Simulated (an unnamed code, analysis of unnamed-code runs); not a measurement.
**NaS (P6_3/mmc), nudged elastic band: V_S hop (2.1 Å) (q = +1)**

The cell holds 31 atoms: 16 Na and 15 S. Its edges and angles: a = 8.918 Å, b = 8.918 Å, c = 10.065 Å, α = 90.0°, β = 90.0°, γ = 120.0°. It derives from NaS (space group P6_3/mmc). Nearest the centre at fractional (0.333, 0.667, 0.249): S14 at 0.76 Å, Na26 at 2.51 Å, Na3 at 2.51 Å, Na11 at 2.58 Å, Na25 at 3.32 Å, Na17 at 3.37 Å, Na10 at 3.37 Å, Na16 at 3.65 Å. The cell carries charge +1.

- method: plane-wave PAW DFT, PBEsol; relaxation of all atoms of a defect supercell at fixed charge in a uniform background (and 3 further levels or steps)
- program: the unnamed code and analysis of the unnamed code runs 0.2.0
- settings of one run: cutoff 420 eV, 1×1×1 k-mesh, hop length ideal 2.14667 Å
- cost: 7 runs, 21 min in all on 4 threads of Intel Xeon 6975P-C (Granite Rapids), shared host (the runs of this entry)
- notes: The cell carries charge +1 in a uniform background. The run is spin-polarised, with a total moment of 1.00 μB a cell (absolute 1.06). One k-point samples the zone, so gaps and level spacings can miss the band edges. Limits: one k-point off the zone centre stands for the whole zone; periodic copies of the defect are only 8.9 Å apart; PBEsol makes the gap too small and tends to spread out bound carriers.
- barrier forward: 0.09 eV
- barrier backward: 0.09 eV
- end less start: 0.00 eV
- hop length: 1.44 Å
- band iterations, as the log counts them: 23
- barrier from single points, PBEsol, denser k-mesh: 0.09 eV

The top of the band lies 0.09 eV above the start and 0.09 eV above the end, which are alike in energy and neighbours. With an assumed prefactor of 1e13 per second it gives one hop a second along this one path at about 40 K; whether such hops link up through the crystal wasn't checked.

[Hosts, paths, dates, database ids (printed as entryN), source tags and the programs' standing remarks are cut or masked in the printed files.]
